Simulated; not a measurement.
**V_N in AlN (F-43m), charge +3**

How does the lattice of AlN (F-43m) respond to V_N at charge +3, and which states lie at the filling edge? The model is a cell of 96 host atoms with 1 N taken out.

Program: an electronic-structure code. Level of theory: plane-wave PAW DFT, r2SCAN; relaxation and single points of a defect supercell at fixed charge in a uniform background. Results are calculated unless marked as measured.

## (1) Set-up

The cell holds 95 atoms: 48 Al and 47 N. Its edges and angles: a = 9.269 Å, b = 12.359 Å, c = 12.359 Å, α = 60.0°, β = 60.0°, γ = 60.0°. It derives from AlN (space group F-43m). Nearest the centre at fractional (0.417, 0.562, 0.562): Al84 at 1.89 Å, Al54 at 1.89 Å, Al60 at 1.89 Å, Al53 at 1.89 Å, N61 at 3.09 Å, N30 at 3.09 Å, N55 at 3.09 Å, N24 at 3.09 Å. The cell carries charge +3.

Known beforehand: the electronic dielectric constant, 4.64, and the static one, 8.51, computed on the host (DFPT, PBEsol, on the r2SCAN cell), and a cell off the functional's own equilibrium shifts the ionic part.

The cell's shortest repeat is 9.3 Å.

## (2) Relaxation, r2SCAN

Each atom starts 0.05 Å or so off its site in a random direction: a symmetric start keeps its symmetry, and would miss off-centre moves and Jahn–Teller distortions. Forces are taken at one point at (¼, ¼, ¼). The cell holds 3 electrons fewer than the neutral one, with a uniform background that keeps it neutral on the whole.

A first try with fixed occupations did not converge (80 cycles in all, 1.7 min). This run has a Fermi–Dirac width of 0.01 eV.

Input file qp3.relax_smeared/input.yaml:

```yaml
crystal:
  lattice:
    - [0.0, 6.55418986, 6.55418986]
    - [8.73891982, 0.0, 8.73891982]
    - [8.73891982, 8.73891982, 0.0]
  atoms:
    - { symbol: Al, position: [0.0, 0.0, 0.0] }
    - { symbol: "N", position: [0.08333333, 0.0625, 0.0625] }
    - { symbol: Al, position: [0.0, 0.0, 0.25] }
    - { symbol: "N", position: [0.08333333, 0.0625, 0.3125] }
    - { symbol: Al, position: [0.0, 0.0, 0.5] }
    - { symbol: "N", position: [0.08333333, 0.0625, 0.5625] }
    - { symbol: Al, position: [0.0, 0.0, 0.75] }
    - { symbol: "N", position: [0.08333333, 0.0625, 0.8125] }
    - { symbol: Al, position: [0.0, 0.25, 0.0] }
    - { symbol: "N", position: [0.08333333, 0.3125, 0.0625] }
    - { symbol: Al, position: [0.0, 0.25, 0.25] }
    - { symbol: "N", position: [0.08333333, 0.3125, 0.3125] }
    - { symbol: Al, position: [0.0, 0.25, 0.5] }
    - { symbol: "N", position: [0.08333333, 0.3125, 0.5625] }
    - { symbol: Al, position: [0.0, 0.25, 0.75] }
    - { symbol: "N", position: [0.08333333, 0.3125, 0.8125] }
    - { symbol: Al, position: [0.0, 0.5, 0.0] }
    - { symbol: "N", position: [0.08333333, 0.5625, 0.0625] }
    - { symbol: Al, position: [0.0, 0.5, 0.25] }
    - { symbol: "N", position: [0.08333333, 0.5625, 0.3125] }
    - { symbol: Al, position: [0.0, 0.5, 0.5] }
    - { symbol: "N", position: [0.08333333, 0.5625, 0.5625] }
    - { symbol: Al, position: [0.0, 0.5, 0.75] }
    - { symbol: "N", position: [0.08333333, 0.5625, 0.8125] }
    - { symbol: Al, position: [0.0, 0.75, 0.0] }
    - { symbol: "N", position: [0.08333333, 0.8125, 0.0625] }
    - { symbol: Al, position: [0.0, 0.75, 0.25] }
    - { symbol: "N", position: [0.08333333, 0.8125, 0.3125] }
    - { symbol: Al, position: [0.0, 0.75, 0.5] }
    - { symbol: "N", position: [0.08333333, 0.8125, 0.5625] }
    - { symbol: Al, position: [0.0, 0.75, 0.75] }
    - { symbol: "N", position: [0.08333333, 0.8125, 0.8125] }
    - { symbol: Al, position: [0.33333333, 0.0, 0.0] }
    - { symbol: "N", position: [0.41666667, 0.0625, 0.0625] }
    - { symbol: Al, position: [0.33333333, 0.0, 0.25] }
    - { symbol: "N", position: [0.41666667, 0.0625, 0.3125] }
    - { symbol: Al, position: [0.33333333, 0.0, 0.5] }
    - { symbol: "N", position: [0.41666667, 0.0625, 0.5625] }
    - { symbol: Al, position: [0.33333333, 0.0, 0.75] }
    - { symbol: "N", position: [0.41666667, 0.0625, 0.8125] }
    - { symbol: Al, position: [0.33333333, 0.25, 0.0] }
    - { symbol: "N", position: [0.41666667, 0.3125, 0.0625] }
    - { symbol: Al, position: [0.33333333, 0.25, 0.25] }
    - { symbol: "N", position: [0.41666667, 0.3125, 0.3125] }
    - { symbol: Al, position: [0.33333333, 0.25, 0.5] }
    - { symbol: "N", position: [0.41666667, 0.3125, 0.5625] }
    - { symbol: Al, position: [0.33333333, 0.25, 0.75] }
    - { symbol: "N", position: [0.41666667, 0.3125, 0.8125] }
    - { symbol: Al, position: [0.33333333, 0.5, 0.0] }
    - { symbol: "N", position: [0.41666667, 0.5625, 0.0625] }
    - { symbol: Al, position: [0.33333333, 0.5, 0.25] }
    - { symbol: "N", position: [0.41666667, 0.5625, 0.3125] }
    - { symbol: Al, position: [0.33333333, 0.5, 0.5] }
    - { symbol: Al, position: [0.33333333, 0.5, 0.75] }
    - { symbol: "N", position: [0.41666667, 0.5625, 0.8125] }
    - { symbol: Al, position: [0.33333333, 0.75, 0.0] }
    - { symbol: "N", position: [0.41666667, 0.8125, 0.0625] }
    - { symbol: Al, position: [0.33333333, 0.75, 0.25] }
    - { symbol: "N", position: [0.41666667, 0.8125, 0.3125] }
    - { symbol: Al, position: [0.33333333, 0.75, 0.5] }
    - { symbol: "N", position: [0.41666667, 0.8125, 0.5625] }
    - { symbol: Al, position: [0.33333333, 0.75, 0.75] }
    - { symbol: "N", position: [0.41666667, 0.8125, 0.8125] }
    - { symbol: Al, position: [0.66666667, 0.0, 0.0] }
    - { symbol: "N", position: [0.75, 0.0625, 0.0625] }
    - { symbol: Al, position: [0.66666667, 0.0, 0.25] }
    - { symbol: "N", position: [0.75, 0.0625, 0.3125] }
    - { symbol: Al, position: [0.66666667, 0.0, 0.5] }
    - { symbol: "N", position: [0.75, 0.0625, 0.5625] }
    - { symbol: Al, position: [0.66666667, 0.0, 0.75] }
    - { symbol: "N", position: [0.75, 0.0625, 0.8125] }
    - { symbol: Al, position: [0.66666667, 0.25, 0.0] }
    - { symbol: "N", position: [0.75, 0.3125, 0.0625] }
    - { symbol: Al, position: [0.66666667, 0.25, 0.25] }
    - { symbol: "N", position: [0.75, 0.3125, 0.3125] }
    - { symbol: Al, position: [0.66666667, 0.25, 0.5] }
    - { symbol: "N", position: [0.75, 0.3125, 0.5625] }
    - { symbol: Al, position: [0.66666667, 0.25, 0.75] }
    - { symbol: "N", position: [0.75, 0.3125, 0.8125] }
    - { symbol: Al, position: [0.66666667, 0.5, 0.0] }
    - { symbol: "N", position: [0.75, 0.5625, 0.0625] }
    - { symbol: Al, position: [0.66666667, 0.5, 0.25] }
    - { symbol: "N", position: [0.75, 0.5625, 0.3125] }
    - { symbol: Al, position: [0.66666667, 0.5, 0.5] }
    - { symbol: "N", position: [0.75, 0.5625, 0.5625] }
    - { symbol: Al, position: [0.66666667, 0.5, 0.75] }
    - { symbol: "N", position: [0.75, 0.5625, 0.8125] }
    - { symbol: Al, position: [0.66666667, 0.75, 0.0] }
    - { symbol: "N", position: [0.75, 0.8125, 0.0625] }
    - { symbol: Al, position: [0.66666667, 0.75, 0.25] }
    - { symbol: "N", position: [0.75, 0.8125, 0.3125] }
    - { symbol: Al, position: [0.66666667, 0.75, 0.5] }
    - { symbol: "N", position: [0.75, 0.8125, 0.5625] }
    - { symbol: Al, position: [0.66666667, 0.75, 0.75] }
    - { symbol: "N", position: [0.75, 0.8125, 0.8125] }
  host:
    repeats: [3, 4, 4]
    atoms:
      - { symbol: Al, position: [0.0, 0.0, 0.0] }
      - { symbol: "N", position: [0.25, 0.25, 0.25] }
total_charge: 3
basis:
  ecutwfc: 500
  xc_grid: 2
hamiltonian:
  xc: r2scan
  pseudopotentials: { kind: paw, paw: { folder: soft_1 } }
kpoints:
  mp_grid: { grid: [1, 1, 1], shift: [0.25, 0.25, 0.25] }
scf:
  occupations: { method: fermi_dirac, width: 0.01 }
  max_iter: 80
output:
  forces: true
  charged_corrections:
    epsilon: 4.64
    static_epsilon: 8.51
    defect_position: [0.416667, 0.5625, 0.5625]
relax:
  f_tol: 0.02
  max_steps: 80
  random_displacement: { amplitude: 0.05, seed: 8313 }
checkpoint:
  write: "../qp3.relax_smeared.run"
  compress: false
  write_wavefunctions: true
  write_every: 100000
```

On the command line:

```console
> dft run input.yaml --threads 4 --pin off --max-ram 15073MiB --backend cpu --events-out ev --progress --plain --runs-dir out
```

Numbers of over 12 decimals in the logs are rounded to 6 here.

Output:

```text
[... repeated set-up lines and file paths are left out, and long positions are rounded to six places ...]
Engine: dft, aarch64-unknown-linux-gnu
Pseudopotentials: kind: paw
Pseudopotential: Al, paw, valence charge 3, recommended cutoff 500 eV (meta_gga), soft_1/Al.paw
Pseudopotential: N, paw, valence charge 5, recommended cutoff 500 eV (meta_gga), soft_1/N.paw
Functional definition: r2SCAN
  parameter k0 = 0.174
  parameter k1 = 0.065
  parameter a1 = 4.9479
  exchange = r2scan_x(k0 = k0, k1 = k1, a1 = a1)
  correlation = r2scan_c
Crystal: 95 atoms, lattice volume = 1001.070 Å³
Basis set: ecut = 500 eV, 25403 PW (Γ), exchange–correlation on 144×192×192 points (8 copies of the dense FFT grid, shifted against one another)
Bands: 283, of which v1, the nominal top of the filled ones, is band 188 counted from 1 (187 counted from 0)
Symmetry: 1 space group operations
k-points: 1
Non-local potential: Al, projectors of the file, l = 0: 2, l = 1: 2, l = 2: 1
Non-local potential: N, projectors of the file, l = 0: 2, l = 1: 2, l = 2: 1
PAW form: soft (Blöchl's): semilocal exchange-correlation on the pseudo side does not see the compensation charge
PAW frozen core: Al, regenerated for the run's functional (the file was generated under x = pbe(κ = 0.804, μ = 0.219515), c = pbe(β = 0.066725))
PAW frozen core: N, regenerated for the run's functional (the file was generated under x = pbe(κ = 0.804, μ = 0.219515), c = pbe(β = 0.066725))
PAW one-centre angular grid: Al, 302 points (default); XC on 160 Gauss nodes
PAW one-centre angular grid: N, 302 points (default); XC on 160 Gauss nodes
Initial density: superposition of atomic densities (chi_scale 0.1, normalization cell, long waves kept (reshape's long-wave potential 0.18 eV rms))
Initial wavefunctions: pseudopotential atomic-orbital guess
Functional: x = r2scan, c = r2scan; τ floored in thin density (d = 2e-4 eV/Å³)
SCF iter   1: F=—  HF=-44255.496187 eV  |F-HF|=—  |Δ(HF+E_count)|=         —  Δρ=1.43e-1  dr2=2.68e2  dr2_τ=2.73e1  ethr=3.10e-3  ⟨swp⟩=6.0  Hψ=1224  notcnv=0  defer=37
preconditioner: auto → Resta (q_TF=auto, 2.317 Å⁻¹)  ε∞=3.3  [insulator: Δε(μ)=2.279 eV  Ē_g=15.166 eV  σ=0.010 eV  W_gap=1.00  n_scr=206 (ndim 8)  ℏωp=22.8 eV  f_vac=0.000  D(μ)=0.00/eV (n_scr^D=0)  ε∞_Penn≈3.3]
SCF iter   2: F=—  HF=-44190.544585 eV  |F-HF|=—  |Δ(HF+E_count)|=    6.50e1  Δρ=4.81e-2  dr2=1.80e1  dr2_τ=6.36e0  ethr=3.10e-3  ⟨swp⟩=3.0  Hψ=524  notcnv=0  defer=90
SCF iter   3: F=—  HF=-44194.475893 eV  |F-HF|=—  |Δ(HF+E_count)|=    3.93e0  Δρ=2.79e-2  dr2=6.11e0  dr2_τ=3.26e-1  ethr=3.10e-3  ⟨swp⟩=3.0  Hψ=470  notcnv=0  defer=90
SCF iter   4: F=—  HF=-44195.718530 eV  |F-HF|=—  |Δ(HF+E_count)|=    1.24e0  Δρ=2.09e-2  dr2=7.79e0  dr2_τ=4.79e-1  ethr=1.62e-3  ⟨swp⟩=3.0  Hψ=343  notcnv=0  defer=90
SCF iter   5: F=—  HF=-44195.264959 eV  |F-HF|=—  |Δ(HF+E_count)|=   4.54e-1  Δρ=1.08e-2  dr2=5.32e0  dr2_τ=5.45e-2  ethr=1.62e-3  ⟨swp⟩=2.0  Hψ=330  notcnv=0  defer=90
SCF iter   6: F=—  HF=-44195.119370 eV  |F-HF|=—  |Δ(HF+E_count)|=   1.46e-1  Δρ=8.57e-3  dr2=1.65e0  dr2_τ=6.05e-2  ethr=1.41e-3  ⟨swp⟩=3.0  Hψ=200  notcnv=0  defer=90
SCF iter   7: F=—  HF=-44194.989524 eV  |F-HF|=—  |Δ(HF+E_count)|=   1.30e-1  Δρ=7.79e-3  dr2=2.49e0  dr2_τ=2.85e-2  ethr=4.40e-4  ⟨swp⟩=2.0  Hψ=330  notcnv=0  defer=90
SCF iter   8: F=—  HF=-44194.914352 eV  |F-HF|=—  |Δ(HF+E_count)|=   7.52e-2  Δρ=4.31e-3  dr2=6.96e-1  dr2_τ=2.36e-3  ethr=4.40e-4  ⟨swp⟩=1.0  Hψ=193  notcnv=0  defer=90
SCF iter   9: F=—  HF=-44194.896711 eV  |F-HF|=—  |Δ(HF+E_count)|=   1.76e-2  Δρ=2.21e-3  dr2=8.80e-2  dr2_τ=3.30e-3  ethr=1.85e-4  ⟨swp⟩=1.0  Hψ=193  notcnv=0  defer=90
SCF iter  10: F=—  HF=-44194.894088 eV  |F-HF|=—  |Δ(HF+E_count)|=   2.62e-3  Δρ=1.49e-3  dr2=5.48e-2  dr2_τ=2.44e-3  ethr=2.34e-5  ⟨swp⟩=3.0  Hψ=315  notcnv=0  defer=90
SCF iter  11: F=—  HF=-44194.890649 eV  |F-HF|=—  |Δ(HF+E_count)|=   3.44e-3  Δρ=6.35e-4  dr2=8.58e-3  dr2_τ=2.08e-4  ethr=1.46e-5  ⟨swp⟩=1.0  Hψ=193  notcnv=0  defer=90
SCF iter  12: F=—  HF=-44194.890052 eV  |F-HF|=—  |Δ(HF+E_count)|=   5.96e-4  Δρ=5.31e-4  dr2=1.13e-2  dr2_τ=1.76e-4  ethr=2.28e-6  ⟨swp⟩=1.0  Hψ=283  notcnv=0  defer=90
SCF iter  13: F=—  HF=-44194.889776 eV  |F-HF|=—  |Δ(HF+E_count)|=   2.76e-4  Δρ=3.12e-4  dr2=3.81e-3  dr2_τ=5.72e-5  ethr=2.28e-6  ⟨swp⟩=1.0  Hψ=193  notcnv=0  defer=90
SCF iter  14: F=—  HF=-44194.889682 eV  |F-HF|=—  |Δ(HF+E_count)|=   9.35e-5  Δρ=1.45e-4  dr2=8.09e-4  dr2_τ=4.91e-6  ethr=1.01e-6  ⟨swp⟩=1.0  Hψ=193  notcnv=0  defer=90
SCF iter  15: F=—  HF=-44194.889667 eV  |F-HF|=—  |Δ(HF+E_count)|=   1.52e-5  Δρ=5.28e-5  dr2=6.25e-5  dr2_τ=2.33e-6  ethr=2.15e-7  ⟨swp⟩=1.0  Hψ=193  notcnv=0  defer=90
SCF iter  16: F=-44194.889660 eV  HF=-44194.889666 eV  |F-HF|=6.34e-6  |Δ(HF+E_count)|=   1.21e-6  Δρ=2.21e-5  dr2=9.12e-6  dr2_τ=4.69e-7  ethr=2.66e-9  ⟨swp⟩=2.0  Hψ=668  notcnv=0
SCF 1 converged in 16 iterations: F = -44194.889660 eV  dr2 = 9.12e-6
  greatest PAW one-centre occupation: 0.801 electrons in one spin orbital (limit 2), on the N atom at site 23 (counted from 0), in its partial waves of l = 0
relax step   1: F+E_penalty+E_count = -44194.88965968 eV  Δ(F+E_penalty+E_count) = +0.000e0 eV  max|allowed force component| = 2.050e0 eV/Å  Δτ_max = 0.0000 Å  (16 SCF iters, dr2 threshold 1.00e-5 eV, accepted)
[... the SCF cycles and remarks between the steps are left out from here to the last step ...]
relax step   2: F+E_penalty+E_count = -44197.10276819 eV  Δ(F+E_penalty+E_count) = -2.213e0 eV  max|allowed force component| = 1.548e0 eV/Å  Δτ_max = 0.1295 Å  (13 SCF iters, dr2 threshold 1.00e-4 eV, accepted)
relax step   3: F+E_penalty+E_count = -44199.08666729 eV  Δ(F+E_penalty+E_count) = -1.984e0 eV  max|allowed force component| = 9.463e-1 eV/Å  Δτ_max = 0.1945 Å  (7 SCF iters, dr2 threshold 1.00e-4 eV, accepted)
relax step   4: F+E_penalty+E_count = -44199.41546001 eV  Δ(F+E_penalty+E_count) = -3.288e-1 eV  max|allowed force component| = 5.845e-1 eV/Å  Δτ_max = 0.2000 Å  (5 SCF iters, dr2 threshold 1.00e-4 eV, accepted)
relax step   5: F+E_penalty+E_count = -44199.57523969 eV  Δ(F+E_penalty+E_count) = -1.598e-1 eV  max|allowed force component| = 6.025e-2 eV/Å  Δτ_max = 0.0461 Å  (5 SCF iters, dr2 threshold 1.00e-4 eV, accepted)
relax step   6: F+E_penalty+E_count = -44199.57524265 eV  Δ(F+E_penalty+E_count) = -2.955e-6 eV  max|allowed force component| = 6.021e-2 eV/Å  Δτ_max = 0.0000 Å  (4 SCF iters, accepted)
SCF iter   1: F=—  HF=-44199.578059 eV  |F-HF|=—  |Δ(HF+E_count)|=         —  Δρ=2.73e-4  dr2=1.14e-3  dr2_τ=2.57e-3  ethr=2.53e-6  ⟨swp⟩=5.0  Hψ=795  notcnv=0  defer=87
SCF iter   2: F=—  HF=-44199.577826 eV  |F-HF|=—  |Δ(HF+E_count)|=   2.33e-4  Δρ=1.45e-4  dr2=2.82e-4  dr2_τ=5.72e-6  ethr=3.04e-7  ⟨swp⟩=3.0  Hψ=467  notcnv=0  defer=87
SCF iter   3: F=—  HF=-44199.577768 eV  |F-HF|=—  |Δ(HF+E_count)|=   5.82e-5  Δρ=4.45e-5  dr2=2.06e-5  dr2_τ=3.40e-6  ethr=7.50e-8  ⟨swp⟩=2.0  Hψ=337  notcnv=0  defer=87
SCF iter   4: F=—  HF=-44199.577256 eV  |F-HF|=—  |Δ(HF+E_count)|=   5.12e-4  Δρ=1.57e-5  dr2=2.97e-6  dr2_τ=2.75e-7  ethr=5.48e-9  ⟨swp⟩=2.0  Hψ=382  notcnv=0  defer=87
SCF iter   5: F=—  HF=-44199.577256 eV  |F-HF|=—  |Δ(HF+E_count)|=   2.47e-7  Δρ=3.83e-6  dr2=2.53e-7  dr2_τ=1.76e-8  ethr=7.89e-10  ⟨swp⟩=2.0  Hψ=333  notcnv=0  defer=87
SCF iter   6: F=-44199.577256 eV  HF=-44199.577256 eV  |F-HF|=1.73e-8  |Δ(HF+E_count)|=   1.03e-8  Δρ=1.72e-6  dr2=3.49e-8  dr2_τ=4.33e-9  ethr=2.66e-11  ⟨swp⟩=3.0  Hψ=663  notcnv=0
SCF 7 converged in 6 iterations: F = -44199.577256 eV  dr2 = 3.49e-8
relax step   7: F+E_penalty+E_count = -44199.57725630 eV  Δ(F+E_penalty+E_count) = -2.014e-3 eV  max|allowed force component| = 1.856e-2 eV/Å  Δτ_max = 0.0063 Å  (6 SCF iters, accepted)
NSCF: frozen V_eff on 1 k-points
the band table was solved once a step of the walk had ended and its energy, with any forces and stress, was formed, with the checks that follow a solve (1400 applications of the Hamiltonian). They found nothing against the state; [...]
iter 1 solved again at ethr=9.27e-12 eV; its pass at ethr=3.10e-3 eV (dr2=3.49e-8 eV) is discarded
SCF iter   1: F=—  HF=-44199.577256 eV  |F-HF|=—  |Δ(HF+E_count)|=         —  Δρ=1.71e-6  dr2=3.47e-8  dr2_τ=4.31e-9  ethr=9.27e-12  ⟨swp⟩=1.0  Hψ=787  notcnv=0
SCF iter   2: F=-44199.577256 eV  HF=-44199.577256 eV  |F-HF|=2.18e-11  |Δ(HF+E_count)|=   4.44e-9  Δρ=5.88e-7  dr2=6.32e-9  dr2_τ=7.11e-10  ethr=9.23e-12  ⟨swp⟩=3.0  Hψ=648  notcnv=0
SCF 8 converged in 2 iterations: F = -44199.577256 eV  dr2 = 6.32e-9
NSCF: frozen V_eff on 1 k-points
the band table was solved once a step of the walk had ended and its energy, with any forces and stress, was formed, with the checks that follow a solve (1013 applications of the Hamiltonian). They found nothing against the state; [...]
SCF converged after 2 iterations
Free energy (F): -44199.577256 eV
Harris-Foulkes:  -44199.577256 eV  (|F-HF|=2.18e-11)
Internal energy: -44199.577256 eV  (E = F + TS)
E sigma→0 (E₀):  -44199.577256 eV
Fermi energy:    7.631260 eV
--- Per-component energies (eV) ---
  E_band       = 500.234222
  E_kinetic    = 7397.727835
  E_local      = -10345.892497  (includes V_loc(G=0)·N_el)
  E_nonlocal   = 2057.636407
  E_hartree    = 3891.784909
  E_xc         = -4531.475764
  E_vxc        = -5530.152292  (∫ρ·V_xc dr)
  E_paw        = -28907.304392  (= ΣΔE_a)
  E_vpaw       = -1157.540272  (= ΣTr[D̂ρ^β])
  E_aug_tail   = -0.000368  (compensation charges beyond the density's cutoff)
  E_vtau       = 294.884890  (kinetic-family band-sum trace: ∫τ·v_τ [+ j·A + Jᵃ·Aᵃ] dr)
  E_ewald      = -13757.778652
  E_core_change = -4.274734  (= ΣΔE_core)
  E_smearing   = -0.000000  (= −TS)
  E_closure    = -0.000000  (closes the sum)
  E_deformation_potential = 51.265369  (in the stress; not in F)
  Σ components = -44199.577256   (vs F -44199.577256, Δ=0.00e0)
--- Forces (eV/Å), atoms counted from 1 ---
  atom   1  Al    -0.00813625     0.00622348    -0.00068964
  atom   2  N      0.01153723    -0.00090424     0.00108542
  [... 21 atoms left out ...]
  atom  24  N     -0.00820800    -0.00498893     0.00638564
  [... 5 atoms left out ...]
  atom  30  N     -0.00984192     0.00440473    -0.00204930
  [... 17 atoms left out ...]
  atom  48  N     -0.00092268    -0.00502954     0.00560246
  [... 4 atoms left out ...]
  atom  53  Al     0.00296626     0.01207190     0.00265986
  atom  54  Al     0.01077586    -0.00939717     0.00119487
  atom  55  N     -0.00873615    -0.00266903     0.00375214
  [... 4 atoms left out ...]
  atom  60  Al     0.01148697     0.00700470    -0.00462917
  atom  61  N     -0.01156827    -0.00266467    -0.00868963
  [... 22 atoms left out ...]
  atom  84  Al     0.01028703    -0.00431352     0.00609957
  atom  85  N     -0.00384808    -0.00243872    -0.00140042
  [... 10 atoms left out ...]
  max |Σ_I F_I| component: 2.87e-2 eV/Å
--- Charged-cell corrections in eV (Makov–Payne, q = +3.000 e, ε = 8.510) ---
  F (periodic)     = -44199.577256  (uncorrected; the corrections below are reported, never added to it)
  E_corr1          = +2.168575  (monopole, q²α_M/2εL)
  F Makov-Payne    = -44197.408681  (F + E_corr1; no measured alignment; for a localised charge, not one spread in a band: unchecked)
  no potential alignment in this run, which stands beside a crystal: run the host's input off dft write-host-input, and read the two finished runs by dft place-levels (neither reads a slab, a wire or a sheet, whose cell leaves a vacuum)
--- Band table (eV) ---
  k-point 0: bands = ["-9.0796", "-8.5638", "-8.4036", "-8.3968", [... 275 left out ...] "18.2513", "18.3614", "18.3827", "18.4054"]
--- Relaxed structure (7 steps of the walk, 7 accepted, 0 SCFs on fresh bases) ---
  F+E_penalty+E_count = -44199.57725630 eV   max|allowed force component| = 1.856e-2 eV/Å
  atoms:
    - { symbol: Al, position: [0.000101, -0.000171, 0.000240] }
    - { symbol: N, position: [0.083545, 0.062279, 0.062713] }
    [... 21 atoms left out ...]
    - { symbol: N, position: [0.081508, 0.562985, 0.812880] }
    [... 5 atoms left out ...]
    - { symbol: N, position: [0.081436, 0.812417, 0.563497] }
    [... 17 atoms left out ...]
    - { symbol: N, position: [0.417683, 0.311225, 0.812425] }
    [... 4 atoms left out ...]
    - { symbol: Al, position: [0.316512, 0.486140, 0.486504] }
    - { symbol: Al, position: [0.314531, 0.485723, 0.792322] }
    - { symbol: N, position: [0.417643, 0.563030, 0.812372] }
    [... 4 atoms left out ...]
    - { symbol: Al, position: [0.314434, 0.791925, 0.486225] }
    - { symbol: N, position: [0.417643, 0.811987, 0.563490] }
    [... 22 atoms left out ...]
    - { symbol: Al, position: [0.720743, 0.485524, 0.486016] }
    - { symbol: N, position: [0.748186, 0.562917, 0.563335] }
    [... 10 atoms left out ...]
```

Elapsed: 2.7 min, on 4 threads of Arm Neoverse V2, shared host; peak memory 2.5 GiB; 11 min of CPU time.

The steps of the relaxation:

| step | energy less that of the first step (eV) | largest force component (eV/Å) |
| --- | --- | --- |
| 1 | 0.0000 | 2.0499 |
| 2 | -2.2131 | 1.5484 |
| 3 | -4.1970 | 0.9463 |
| 4 | -4.5258 | 0.5845 |
| 5 | -4.6856 | 0.0602 |
| 6 | -4.6856 | 0.0602 |
| 7 | -4.6876 | 0.0186 |

The atoms that moved most (Å, from the sites as typed, ahead of the random displacement, the mean shift of all atoms taken out):

```csv
atom,dx,dy,dz,length
Al60,0.247,-0.247,0.244,0.426
Al54,0.246,0.244,-0.247,0.425
Al84,-0.248,0.230,0.229,0.408
Al53,-0.238,-0.231,-0.230,0.403
Al5,0.038,-0.044,0.001,0.058
Al17,0.038,0.001,-0.043,0.058
Al13,-0.043,0.038,0.005,0.057
Al19,-0.043,0.004,0.038,0.057
```

The largest force component ends at 0.0186 eV/Å, within the tolerance of 0.02 eV/Å. The energy fell by 4.69 eV, counted from the randomly displaced start.

The atoms nearest to the centre after the run:

| atom | distance (Å) |
| --- | --- |
| Al53 | 2.295 |
| Al84 | 2.301 |
| Al60 | 2.315 |
| Al54 | 2.319 |
| N85 | 3.081 |
| N22 | 3.084 |
| N59 | 3.091 |
| N52 | 3.092 |
| N61 | 3.094 |
| N46 | 3.094 |
| N55 | 3.096 |
| N48 | 3.097 |
| N30 | 3.098 |
| N83 | 3.100 |
| N24 | 3.100 |
| N77 | 3.102 |

(Continued in part 2 of 2.)

[Logs are printed without paths, hosts, clocks, repeated set-up lines and the standing remarks that a program may print on its own settings, such as how far it seeks lower states.]

[Hosts, paths, dates, database ids (printed as entryN), source tags and the programs' standing remarks are cut or masked in the printed files.]

[A defect's name tells the site on which it was built; relaxed atoms can leave that site.]

[For some hosts the program warned that the k-mesh of the response run may be too coarse for force constants and the static dielectric constant; such warnings are not shown here.]
